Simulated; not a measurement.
## Charge state 0 of Ni_Al in AlP (F-43m)

How does the lattice of AlP (F-43m) respond to Ni_Al at charge 0, and which states lie at the filling edge? The model is a cell of 64 host atoms with 1 Al taken out and 1 Ni put in.

Calculated with an electronic-structure code; plane-wave PAW DFT, HSE06; relaxation and single points of a defect supercell.

In doubt: a hybrid run on one k-point, which bears on gaps, levels and energies.

## (1) Set-up

The cell holds 64 atoms: 31 Al, 32 P and 1 Ni. Its edges and angles: a = 10.940 Å, b = 10.940 Å, c = 10.940 Å, α = 90.0°, β = 90.0°, γ = 90.0°. It derives from AlP (space group F-43m). Nearest the centre at fractional (0.500, 0.500, 0.500): Ni57 at 0.00 Å, P8 at 2.37 Å, P46 at 2.37 Å, P31 at 2.37 Å, P53 at 2.37 Å, Al34 at 3.87 Å, Al19 at 3.87 Å, Al12 at 3.87 Å.

Screening for the image-charge correction: ε∞ = 8.28, ε0 = 10.40, computed on the host (DFPT, PBEsol, on the LDA cell), and a cell off the functional's own equilibrium shifts the ionic part.

The cell's shortest repeat is 10.9 Å.

The run is spin-polarised, with the moment locked to 3 μB.

## (2) Geometry, HSE06

Random displacements of about 0.05 Å break the site symmetry at the start, so that the relaxation can reach a distorted minimum if there is one. Forces are taken at the zone centre alone. The moment is locked at 3 μB to get this spin state; other moments, where tried, are runs of their own.

Input file q0_M3.relax_smeared/input.yaml:

```yaml
crystal:
  lattice:
    - [10.94, 0.0, 0.0]
    - [0.0, 0.0, -10.94]
    - [0.0, 10.94, 0.0]
  atoms:
    - { symbol: Al, position: [0.0, 0.0, 0.0] }
    - { symbol: Al, position: [0.0, 0.25, 0.25] }
    - { symbol: Al, position: [0.25, 0.0, 0.25] }
    - { symbol: Al, position: [0.25, 0.25, 0.0] }
    - { symbol: P, position: [0.125, 0.125, 0.375] }
    - { symbol: P, position: [0.125, 0.375, 0.125] }
    - { symbol: P, position: [0.375, 0.125, 0.125] }
    - { symbol: P, position: [0.375, 0.375, 0.375] }
    - { symbol: Al, position: [0.0, 0.0, 0.5] }
    - { symbol: Al, position: [0.0, 0.25, 0.75] }
    - { symbol: Al, position: [0.25, 0.0, 0.75] }
    - { symbol: Al, position: [0.25, 0.25, 0.5] }
    - { symbol: P, position: [0.125, 0.125, 0.875] }
    - { symbol: P, position: [0.125, 0.375, 0.625] }
    - { symbol: P, position: [0.375, 0.125, 0.625] }
    - { symbol: P, position: [0.375, 0.375, 0.875] }
    - { symbol: Al, position: [0.0, 0.5, 0.0] }
    - { symbol: Al, position: [0.0, 0.75, 0.25] }
    - { symbol: Al, position: [0.25, 0.5, 0.25] }
    - { symbol: Al, position: [0.25, 0.75, 0.0] }
    - { symbol: P, position: [0.125, 0.625, 0.375] }
    - { symbol: P, position: [0.125, 0.875, 0.125] }
    - { symbol: P, position: [0.375, 0.625, 0.125] }
    - { symbol: P, position: [0.375, 0.875, 0.375] }
    - { symbol: Al, position: [0.0, 0.5, 0.5] }
    - { symbol: Al, position: [0.0, 0.75, 0.75] }
    - { symbol: Al, position: [0.25, 0.5, 0.75] }
    - { symbol: Al, position: [0.25, 0.75, 0.5] }
    - { symbol: P, position: [0.125, 0.625, 0.875] }
    - { symbol: P, position: [0.125, 0.875, 0.625] }
    - { symbol: P, position: [0.375, 0.625, 0.625] }
    - { symbol: P, position: [0.375, 0.875, 0.875] }
    - { symbol: Al, position: [0.5, 0.0, 0.0] }
    - { symbol: Al, position: [0.5, 0.25, 0.25] }
    - { symbol: Al, position: [0.75, 0.0, 0.25] }
    - { symbol: Al, position: [0.75, 0.25, 0.0] }
    - { symbol: P, position: [0.625, 0.125, 0.375] }
    - { symbol: P, position: [0.625, 0.375, 0.125] }
    - { symbol: P, position: [0.875, 0.125, 0.125] }
    - { symbol: P, position: [0.875, 0.375, 0.375] }
    - { symbol: Al, position: [0.5, 0.0, 0.5] }
    - { symbol: Al, position: [0.5, 0.25, 0.75] }
    - { symbol: Al, position: [0.75, 0.0, 0.75] }
    - { symbol: Al, position: [0.75, 0.25, 0.5] }
    - { symbol: P, position: [0.625, 0.125, 0.875] }
    - { symbol: P, position: [0.625, 0.375, 0.625] }
    - { symbol: P, position: [0.875, 0.125, 0.625] }
    - { symbol: P, position: [0.875, 0.375, 0.875] }
    - { symbol: Al, position: [0.5, 0.5, 0.0] }
    - { symbol: Al, position: [0.5, 0.75, 0.25] }
    - { symbol: Al, position: [0.75, 0.5, 0.25] }
    - { symbol: Al, position: [0.75, 0.75, 0.0] }
    - { symbol: P, position: [0.625, 0.625, 0.375] }
    - { symbol: P, position: [0.625, 0.875, 0.125] }
    - { symbol: P, position: [0.875, 0.625, 0.125] }
    - { symbol: P, position: [0.875, 0.875, 0.375] }
    - { symbol: Ni, position: [0.5, 0.5, 0.5], spin: 3.0 }
    - { symbol: Al, position: [0.5, 0.75, 0.75] }
    - { symbol: Al, position: [0.75, 0.5, 0.75] }
    - { symbol: Al, position: [0.75, 0.75, 0.5] }
    - { symbol: P, position: [0.625, 0.625, 0.875] }
    - { symbol: P, position: [0.625, 0.875, 0.625] }
    - { symbol: P, position: [0.875, 0.625, 0.625] }
    - { symbol: P, position: [0.875, 0.875, 0.875] }
  host:
    repeats: [2, 2, 2]
    atoms:
      - { symbol: Al, position: [0.0, 0.0, 0.0] }
      - { symbol: Al, position: [0.0, 0.5, 0.5] }
      # ... 6 more atoms of the perfect host
basis:
  ecutwfc: 420
  xc_grid: 2
hamiltonian:
  xc: hse06
kpoints:
  mp_grid: { grid: [1, 1, 1] }
magnetization:
  spin_polarized: true
  initial_magnetization: 3
  spin_locking: { lock_magnetization: hard }
scf:
  occupations: { method: fermi_dirac, width: 0.01 }
  max_iter: 80
output:
  forces: true
  charged_corrections:
    epsilon: 8.28
    static_epsilon: 10.4
    defect_position: [0.5, 0.5, 0.5]
relax:
  f_tol: 0.01
  max_steps: 80
  random_displacement: { amplitude: 0.05, seed: 3068 }
checkpoint:
  write: "../q0_M3.relax_smeared.run"
  compress: false
  write_wavefunctions: true
  write_every: 100000
```

Run with:

```
$ dft run input.yaml --threads 4 --pin off --max-ram 11304MiB --backend cpu --events-out ev --progress --plain --runs-dir out
```

Numbers of over 12 decimals in the logs are rounded to 6 here.

The log of the run:

```text
[... repeated set-up lines and file paths are left out, and long positions are rounded to six places ...]
exact exchange: scf.exx.singularity resolves to wigner_seitz, which cuts the screened interaction at the faces of the exchange supercell's Wigner-Seitz cell, so that each pair interacts once, at the shortest of its separations (the periodic images that this [...]
Engine: dft, aarch64-unknown-linux-gnu
Pseudopotentials: kind: paw
Pseudopotential: Al, paw, valence charge 3, recommended cutoff 420 eV (normal), Al.paw
Pseudopotential: P, paw, valence charge 5, recommended cutoff 420 eV (normal), P.paw
Pseudopotential: Ni, paw, valence charge 18, recommended cutoff 420 eV (normal), Ni.paw
Functional definition: HSE06
  parameter a = 0.25
  parameter omega = 0.11/bohr
  exchange = pbe_x - a*pbe_x_sr(omega) + a*exact_x_sr(omega)
  correlation = pbe_c
Crystal: 64 atoms, lattice volume = 1309.339 Å³
Basis set: ecut = 420 eV, 25677 PW (Γ), exchange–correlation on 150×150×150 points (8 copies of the dense FFT grid, shifted against one another)
Bands: 201, of which v1, the nominal top of the filled ones, is band 136 counted from 1 (135 counted from 0)
Symmetry: 1 space group operations
k-points: 1
Non-local potential: Al, projectors of the file, l = 0: 2, l = 1: 2, l = 2: 1
Non-local potential: P, projectors of the file, l = 0: 2, l = 1: 2, l = 2: 2
Non-local potential: Ni, projectors of the file, l = 0: 3, l = 1: 2, l = 2: 3, l = 3: 1
PAW form: soft (Blöchl's): semilocal exchange-correlation on the pseudo side does not see the compensation charge
PAW frozen core: Al, regenerated for the run's functional, and the local potential with it (the file was generated under x = pbe(κ = 0.804, μ = 0.219515), c = pbe(β = 0.066725))
PAW frozen core: P, regenerated for the run's functional, and the local potential with it (the file was generated under x = pbe(κ = 0.804, μ = 0.219515), c = pbe(β = 0.066725))
PAW frozen core: Ni, regenerated for the run's functional, and the local potential with it (the file was generated under x = pbe(κ = 0.804, μ = 0.219515), c = pbe(β = 0.066725))
PAW one-centre angular grid: Al, 110 points (default); XC on 64 Gauss nodes
PAW one-centre angular grid: P, 110 points (default); XC on 64 Gauss nodes
PAW one-centre angular grid: Ni, 590 points (default); XC on 96 Gauss nodes
Initial density: superposition of atomic densities (chi_scale 0.1, normalization cell)
Starting moments: Σ|m| = 3 μB on 1 of 64 sites
Initial wavefunctions: pseudopotential atomic-orbital guess
Functional: x = pbe(κ = 0.804, μ = 0.219515), c = pbe(β = 0.066725), warm-up for x = pbe(κ = 0.804, μ = 0.219515) + 0.25 (exact − pbe) at short range (hse, ω = 0.207870 Å⁻¹), c = pbe(β = 0.066725); [...]
iter 1 solved again at ethr=1.55e-2 eV; its pass at ethr=1.00e-1 eV (dr2=4.21e1 eV) is discarded
SCF iter   1: F=—  HF=-46728.269103 eV  |F-HF|=—  |Δ(HF+E_count)|=         —  Δρ=3.29e-2 (↑2.81e-2 ↓3.29e-2)  dr2=4.22e1  dr2_m=4.18e0  M=3.000 μB ∫|m|=3.009 μB  β_m=0.30  ethr=1.55e-2  ⟨swp⟩=3.0  Hψ=2314  notcnv=0
preconditioner: auto → none  [insulator: Δε(μ)=0.817 eV  Ē_g=8.692 eV  σ=0.010 eV  W_gap=1.00  n_scr=202 (ndim 8)  ℏωp=16.6 eV  f_vac=0.000  D(μ)=0.00/eV (n_scr^D=0)]
SCF iter   2: F=—  HF=-46719.480838 eV  |F-HF|=—  |Δ(HF+E_count)|=    8.79e0  Δρ=2.06e-2 (↑2.06e-2 ↓1.60e-2)  dr2=1.66e1  dr2_m=5.11e-1  M=3.000 μB ∫|m|=3.055 μB  β_m=0.43  ethr=1.55e-2  ⟨swp⟩=2.0  Hψ=804  notcnv=0
SCF iter   3: F=—  HF=-46730.519960 eV  |F-HF|=—  |Δ(HF+E_count)|=    1.10e1  Δρ=6.59e-2 (↑1.09e-2 ↓6.59e-2)  dr2=8.77e1  dr2_m=9.91e0  M=3.000 μB ∫|m|=3.031 μB  β_m=0.30  ethr=6.13e-3  ⟨swp⟩=7.0  Hψ=1267  notcnv=0  defer=14  recentre
SCF iter   4: F=—  HF=-46718.463493 eV  |F-HF|=—  |Δ(HF+E_count)|=    1.21e1  Δρ=2.83e-2 (↑5.68e-3 ↓2.83e-2)  dr2=9.26e0  dr2_m=2.76e0  M=3.000 μB ∫|m|=3.025 μB  β_m=0.46  ethr=6.13e-3  ⟨swp⟩=10.5  Hψ=1142  notcnv=0
SCF iter   5: F=—  HF=-46718.063879 eV  |F-HF|=—  |Δ(HF+E_count)|=   4.00e-1  Δρ=1.20e-2 (↑5.36e-3 ↓1.20e-2)  dr2=4.48e0  dr2_m=7.81e-1  M=3.000 μB ∫|m|=3.040 μB  β_m=0.47  ethr=3.42e-3  ⟨swp⟩=7.0  Hψ=1090  notcnv=0  defer=12
SCF iter   6: F=—  HF=-46718.138442 eV  |F-HF|=—  |Δ(HF+E_count)|=   7.46e-2  Δρ=1.69e-2 (↑3.69e-3 ↓1.69e-2)  dr2=6.62e0  dr2_m=5.40e-1  M=3.000 μB ∫|m|=3.134 μB  β_m=0.40  ethr=1.65e-3  ⟨swp⟩=10.0  Hψ=1214  notcnv=0  defer=1
SCF iter   7: F=—  HF=-46717.751331 eV  |F-HF|=—  |Δ(HF+E_count)|=   3.87e-1  Δρ=8.62e-3 (↑1.56e-3 ↓8.62e-3)  dr2=1.57e0  dr2_m=1.54e-1  M=3.000 μB ∫|m|=3.110 μB  β_m=0.48  ethr=1.65e-3  ⟨swp⟩=3.0  Hψ=810  notcnv=0
iter 8 solved again at ethr=2.34e-5 eV; its pass at ethr=5.80e-4 eV (dr2=6.33e-2 eV) is discarded
SCF iter   8: F=—  HF=-46717.678878 eV  |F-HF|=—  |Δ(HF+E_count)|=   7.25e-2  Δρ=1.52e-3 (↑3.69e-4 ↓1.52e-3)  dr2=5.44e-2  dr2_m=4.80e-3  M=3.000 μB ∫|m|=3.091 μB  β_m=0.42  ethr=2.34e-5  ⟨swp⟩=7.0  Hψ=2154  notcnv=0  defer=24
eigensolver tolerance schedule: the retry pair's looser diagonalisation over-reported the residual by 0.16 of it (diagonalisation noise at 0.17 of the residual, at the tolerance the schedule requests for it); [...]
SCF iter   9: F=—  HF=-46717.673320 eV  |F-HF|=—  |Δ(HF+E_count)|=   5.56e-3  Δρ=2.18e-4 (↑1.09e-4 ↓2.18e-4)  dr2=2.04e-3  dr2_m=1.45e-4  M=3.000 μB ∫|m|=3.089 μB  β_m=0.41  ethr=2.01e-5  ⟨swp⟩=12.0  Hψ=1144  notcnv=0  defer=5
SCF iter  10: F=—  HF=-46717.673399 eV  |F-HF|=—  |Δ(HF+E_count)|=   7.91e-5  Δρ=1.43e-4 (↑7.61e-5 ↓1.43e-4)  dr2=8.41e-4  dr2_m=5.60e-5  M=3.000 μB ∫|m|=3.088 μB  β_m=0.38  ethr=7.54e-7  ⟨swp⟩=10.0  Hψ=1158  notcnv=0  defer=1
SCF iter  11: F=—  HF=-46717.672740 eV  |F-HF|=—  |Δ(HF+E_count)|=   6.60e-4  Δρ=8.59e-5 (↑3.71e-5 ↓8.59e-5)  dr2=1.50e-4  dr2_m=3.31e-5  M=3.000 μB ∫|m|=3.089 μB  β_m=0.42  ethr=3.10e-7  ⟨swp⟩=3.0  Hψ=694  notcnv=0
SCF iter  12: F=—  HF=-46717.672785 eV  |F-HF|=—  |Δ(HF+E_count)|=   4.53e-5  Δρ=4.39e-5 (↑2.09e-5 ↓4.39e-5)  dr2=7.39e-5  dr2_m=8.28e-6  M=3.000 μB ∫|m|=3.089 μB  β_m=0.37  ethr=5.53e-8  ⟨swp⟩=4.0  Hψ=814  notcnv=0
SCF iter  13: F=—  HF=-46717.672790 eV  |F-HF|=—  |Δ(HF+E_count)|=   5.40e-6  Δρ=4.46e-5 (↑1.56e-5 ↓4.46e-5)  dr2=3.88e-5  dr2_m=4.14e-6  M=3.000 μB ∫|m|=3.089 μB  β_m=0.36  ethr=2.73e-8  ⟨swp⟩=3.0  Hψ=750  notcnv=0
SCF iter  14: F=—  HF=-46717.672791 eV  |F-HF|=—  |Δ(HF+E_count)|=   8.30e-7  Δρ=9.40e-6 (↑5.99e-6 ↓9.40e-6)  dr2=1.16e-6  dr2_m=5.50e-7  M=3.000 μB ∫|m|=3.089 μB  β_m=0.40  ethr=1.43e-8  ⟨swp⟩=3.0  Hψ=689  notcnv=0
[...]
SCF iter   5: F=—  HF=-46749.201946 eV  |F-HF|=—  |Δ(HF+E_count)|=   1.56e-8  Δρ=2.07e-6 (↑6.46e-7 ↓2.07e-6)  dr2=6.68e-8  dr2_m=9.61e-9  M=3.000 μB ∫|m|=3.155 μB  β_m=0.55  ethr=3.95e-11  ⟨swp⟩=5.5  Hψ=761  notcnv=0
SCF iter   6: F=—  HF=-46749.201946 eV  |F-HF|=—  |Δ(HF+E_count)|=   1.19e-8  Δρ=1.03e-6 (↑2.87e-7 ↓1.03e-6)  dr2=3.58e-8  dr2_m=3.27e-9  M=3.000 μB ∫|m|=3.155 μB  β_m=0.51  ethr=2.21e-11  ⟨swp⟩=5.0  Hψ=792  notcnv=0
SCF iter   7: F=—  HF=-46749.201946 eV  |F-HF|=—  |Δ(HF+E_count)|=   5.23e-9  Δρ=6.99e-7 (↑1.94e-7 ↓6.99e-7)  dr2=1.03e-8  dr2_m=1.21e-9  M=3.000 μB ∫|m|=3.155 μB  β_m=0.54  ethr=1.22e-11  ⟨swp⟩=5.0  Hψ=795  notcnv=0
SCF iter   8: F=—  HF=-46749.201946 eV  |F-HF|=—  |Δ(HF+E_count)|=   5.08e-9  Δρ=8.14e-7 (↑1.27e-7 ↓8.14e-7)  dr2=1.04e-8  dr2_m=1.65e-9  M=3.000 μB ∫|m|=3.155 μB  β_m=0.57  ethr=9.19e-12 (applied; sched 3.41e-12)  ⟨swp⟩=6.0  Hψ=781  notcnv=0
SCF iter   9: F=—  HF=-46749.201946 eV  |F-HF|=—  |Δ(HF+E_count)|=  1.31e-10  Δρ=4.75e-7 (↑8.21e-8 ↓4.75e-7)  dr2=3.94e-9  dr2_m=5.35e-10  M=3.000 μB ∫|m|=3.155 μB  β_m=0.55  ethr=8.11e-12 (applied; sched 3.41e-12)  ⟨swp⟩=3.0  Hψ=683  notcnv=0  defer=5
iter 10 solved again at ethr=1.00e-12 eV; its pass at ethr=1.33e-12 eV (dr2=1.54e-10 eV) is discarded
SCF iter  10: F=-46749.201946 eV  HF=-46749.201946 eV  |F-HF|=1.46e-10  |Δ(HF+E_count)|=  4.22e-10  Δρ=8.36e-8 (↑2.91e-8 ↓8.36e-8)  dr2=1.89e-10  dr2_m=2.39e-11  M=3.000 μB ∫|m|=3.155 μB  ethr=8.11e-12 (applied; sched 1.00e-12)  ⟨swp⟩=4.0  Hψ=1399  notcnv=0
SCF 15 converged in 10 iterations: F = -46749.201946 eV  dr2 = 1.89e-10
  Residual-converged pass: ⟨swp⟩=3.0  Hψ=770  notcnv=0  max |occ|·‖R‖ = 2.4e-7 eV (tolerance 3.4e-7 eV)  dr2=1.98e-10  dr2_m=2.90e-11  dr2_onsite=3.35e-11  max |Δocc| = 0.0e0
hybrid outer 2: dexx = +1.548e-6 eV, tail = 1.45e-8 eV, Δε = 5.51e-4 eV (about 4.03e-5 eV left of the loop's levels), ΔF = 2.57e-2 eV/Å (tail 5.69e-3)
SCF iter   1: F=—  HF=-46749.201946 eV  |F-HF|=—  |Δ(HF+E_count)|=         —  Δρ=2.24e-7 (↑1.87e-7 ↓2.24e-7)  dr2=1.78e-9  dr2_m=2.14e-10  M=3.000 μB ∫|m|=3.155 μB  β_m=0.30  ethr=2.41e-11  ⟨swp⟩=15.0  Hψ=1542  notcnv=0
SCF iter   2: F=—  HF=-46749.201946 eV  |F-HF|=—  |Δ(HF+E_count)|=  3.64e-10  Δρ=1.84e-7 (↑1.84e-7 ↓1.79e-7)  dr2=1.14e-9  dr2_m=8.40e-11  M=3.000 μB ∫|m|=3.155 μB  β_m=0.32  ethr=8.16e-12 (applied; sched 1.00e-12)  ⟨swp⟩=6.0  Hψ=691  notcnv=0
SCF iter   3: F=—  HF=-46749.201946 eV  |F-HF|=—  |Δ(HF+E_count)|=  5.09e-11  Δρ=2.13e-7 (↑1.07e-7 ↓2.13e-7)  dr2=7.27e-10  dr2_m=1.62e-10  M=3.000 μB ∫|m|=3.155 μB  β_m=0.33  ethr=8.51e-12 (applied; sched 1.00e-12)  ⟨swp⟩=5.0  Hψ=723  notcnv=0
SCF iter   4: F=-46749.201946 eV  HF=-46749.201946 eV  |F-HF|=2.18e-11  |Δ(HF+E_count)|=  7.28e-12  Δρ=1.19e-7 (↑3.29e-8 ↓1.19e-7)  dr2=9.93e-11  dr2_m=5.06e-11  M=3.000 μB ∫|m|=3.155 μB  ethr=8.09e-12 (applied; sched 1.00e-12)  ⟨swp⟩=6.5  Hψ=684  notcnv=0
SCF 16 converged in 4 iterations: F = -46749.201946 eV  dr2 = 9.93e-11
  Residual-converged pass: ⟨swp⟩=3.0  Hψ=712  notcnv=0  max |occ|·‖R‖ = 2.4e-7 eV (tolerance 3.4e-7 eV)  dr2=1.09e-10  dr2_m=5.21e-11  dr2_onsite=6.25e-11  max |Δocc| = 0.0e0
hybrid outer 3: dexx = +1.168e-9 eV, tail = 4.84e-10 eV, Δε = 3.63e-5 eV (about 1.55e-5 eV left of the loop's levels), ΔF = 1.45e-3 eV/Å (tail 1.03e-3)
this state was not tested for a lower state beside it, because the functional holds exact exchange (a hybrid, or Hartree-Fock), whose exchange loop this test does not read (fock_operator); [...]
relax step   5: F+E_penalty+E_count = -46749.20194640 eV  Δ(F+E_penalty+E_count) = -7.690e-4 eV  max|allowed force component| = 2.894e-3 eV/Å  Δτ_max = 0.0067 Å  (24 SCF iters, accepted)
hybrid SCF converged: 3 outer / 24 inner (+0 warm-up), last move |dexx| = 1.17e-9 eV, tail = 4.84e-10 eV
Magnetization: 3.0000 μB (137.0000 up, 134.0000 down)
Absolute magnetization: 3.1582 μB (∫|ρ↑−ρ↓|, with the PAW one-centre terms)
Spin contamination: 0.0260 ħ² per cell (⟨S²⟩ above its minimum at these occupations)
Per-site moments (μB) at R_I (Å): [(0.000287526, 0.976898), (-0.000286022, 0.976678), (-0.000285473, 0.976688), [... 61 left out ...]
Free energy (F): -46749.201946 eV
Harris-Foulkes:  -46749.201946 eV  (|F-HF|=2.18e-11)
Internal energy: -46749.201946 eV  (E = F + TS)
E sigma→0 (E₀):  -46749.201946 eV
Fermi energy:    5.423810 (↑ 5.804049, ↓ 5.302286) eV
--- Per-component energies (eV) ---
  E_band       = -655.212373
  E_kinetic    = 3265.175440
  E_local      = -9668.334422  (includes V_loc(G=0)·N_el)
  E_nonlocal   = 2028.523465
  E_hartree    = 3932.409776
  E_xc         = -2690.345751
  E_vxc        = -2415.750964  (∫ρ·V_xc dr)
  E_exx        = -471.963314  (= α·E_x^exact, valence–valence)
  E_paw        = -34500.002260  (= ΣΔE_a)
  E_vpaw       = -785.719602  (= ΣTr[D̂ρ^β])
  E_aug_tail   = 0.000541  (compensation charges beyond the density's cutoff)
  E_ewald      = -8640.637995
  E_core_change = -4.027426  (= ΣΔE_core)
  E_smearing   = -0.000000  (= −TS)
  E_closure    = 0.000000  (closes the sum)
  Σ components = -46749.201946   (vs F -46749.201946, Δ=0.00e0)
--- Forces (eV/Å), atoms counted from 1 ---
  atom   1  Al     0.00006765    -0.00020430    -0.00085460
  atom   2  Al     0.00071384    -0.00050452     0.00045605
  [... 5 atoms left out ...]
  atom   8  P      0.00063051     0.00085188    -0.00089147
  [... 3 atoms left out ...]
  atom  12  Al     0.00094958    -0.00111833    -0.00092384
  [... 6 atoms left out ...]
  atom  19  Al     0.00109008     0.00069097     0.00289343
  [... 11 atoms left out ...]
  atom  31  P      0.00109346    -0.00067913     0.00028941
  [... 2 atoms left out ...]
  atom  34  Al    -0.00143172     0.00098094    -0.00046814
  [... 7 atoms left out ...]
  atom  42  Al     0.00155733    -0.00163424    -0.00104625
  [... 1 atom left out ...]
  atom  44  Al    -0.00195358     0.00185127    -0.00050832
  [... 1 atom left out ...]
  atom  46  P     -0.00078741     0.00020006    -0.00145552
  [... 6 atoms left out ...]
  atom  53  P     -0.00062754     0.00058034     0.00149166
  [... 3 atoms left out ...]
  atom  57  Ni     0.00030216     0.00055122    -0.00006182
  [... 7 atoms left out ...]
  max |Σ_I F_I| component: 4.04e-5 eV/Å
--- Band table (eV) ---
  k-point 0 ↑: bands = ["-106.1574", "-64.9994", "-64.9991", "-64.9987", [... 174 left out ...] "10.1180", "10.1181", "10.1181", "10.3345"]
  k-point 0 ↓: bands = ["-103.8353", "-62.5035", "-62.5035", "-62.5034", [... 174 left out ...] "10.1328", "10.1329", "10.1329", "10.3450"]
  guard bands above this table: 19 of the run's 201 bands. The solve was not asked for them (output.publish_guard_bands: true or output.eigenvalues: true publishes all)
--- Relaxed structure (5 steps of the walk, 5 accepted, 0 SCFs on fresh bases) ---
  F+E_penalty+E_count = -46749.20194640 eV   max|allowed force component| = 2.894e-3 eV/Å
  atoms:
    - { symbol: Al, position: [-0.000355, 4.594938527995221e-5, -0.000292] }
    - { symbol: Al, position: [-0.000297, 0.250165, 0.249774] }
    [... 5 atoms left out ...]
    - { symbol: P, position: [0.378038, 0.378473, 0.378081] }
    [... 3 atoms left out ...]
    - { symbol: Al, position: [0.250955, 0.251361, 0.500036] }
    [... 6 atoms left out ...]
    - { symbol: Al, position: [0.250939, 0.500414, 0.250961] }
    [... 11 atoms left out ...]
    - { symbol: P, position: [0.378035, 0.621649, 0.621301] }
    [... 2 atoms left out ...]
    - { symbol: Al, position: [0.499947, 0.251338, 0.250982] }
    [... 7 atoms left out ...]
    - { symbol: Al, position: [0.499327, 0.251381, 0.748434] }
    [... 1 atom left out ...]
    - { symbol: Al, position: [0.748355, 0.251339, 0.499352] }
    [... 1 atom left out ...]
    - { symbol: P, position: [0.621247, 0.378461, 0.621272] }
    [... 6 atoms left out ...]
    - { symbol: P, position: [0.621244, 0.621696, 0.378111] }
    [... 3 atoms left out ...]
    - { symbol: Ni, position: [0.499638, 0.500065, 0.499681] }
    [... 7 atoms left out ...]
```

The job ended after 22 min (4 threads of Arm Neoverse V1, shared host; peak memory 3 GiB).

The steps of the relaxation:

```
step  energy less that of the first step (eV)  largest force component (eV/Å)
   1                                   0.0000                          1.1649
   2                                  -0.9898                          0.4582
   3                                  -1.1099                          0.0304
   4                                  -1.1099                          0.0304
   5                                  -1.1106                          0.0029
```

The atoms that moved most (Å, from the sites as typed, ahead of the random displacement, the mean shift of all atoms taken out):

```
atom      dx      dy      dz  length
 P31   0.037  -0.037   0.037   0.065
 P46  -0.037  -0.037  -0.037   0.064
  P8   0.037   0.037  -0.037   0.064
 P53  -0.037   0.037   0.037   0.064
Al12   0.014   0.004  -0.014   0.021
Al28   0.014  -0.003   0.014   0.020
Al59  -0.014  -0.014  -0.004   0.020
Al51  -0.014   0.014   0.003   0.020
```

The largest force component ends at 0.0029 eV/Å, within the tolerance of 0.01 eV/Å. The energy fell by 1.11 eV, counted from the randomly displaced start.

Neighbours of Ni57 at the end:

```
atom  distance (Å)
  P8         2.304
 P46         2.304
 P31         2.304
 P53         2.304
Al12         3.848
Al51         3.848
Al28         3.848
Al19         3.848
Al34         3.848
Al59         3.848
Al42         3.848
Al44         3.848
Al50         3.848
Al58         3.848
Al60         3.848
Al27         3.848
```

[end of part 1 of 2]

[Logs are printed without paths, hosts, clocks, repeated set-up lines and the standing remarks that a program may print on its own settings, such as how far it seeks lower states.]

[Hosts, paths, dates, database ids (printed as entryN), source tags and the programs' standing remarks are cut or masked in the printed files.]

[A defect's name tells the site on which it was built; relaxed atoms can leave that site.]

[For some hosts the program warned that the k-mesh of the response run may be too coarse for force constants and the static dielectric constant; such warnings are not shown here.]
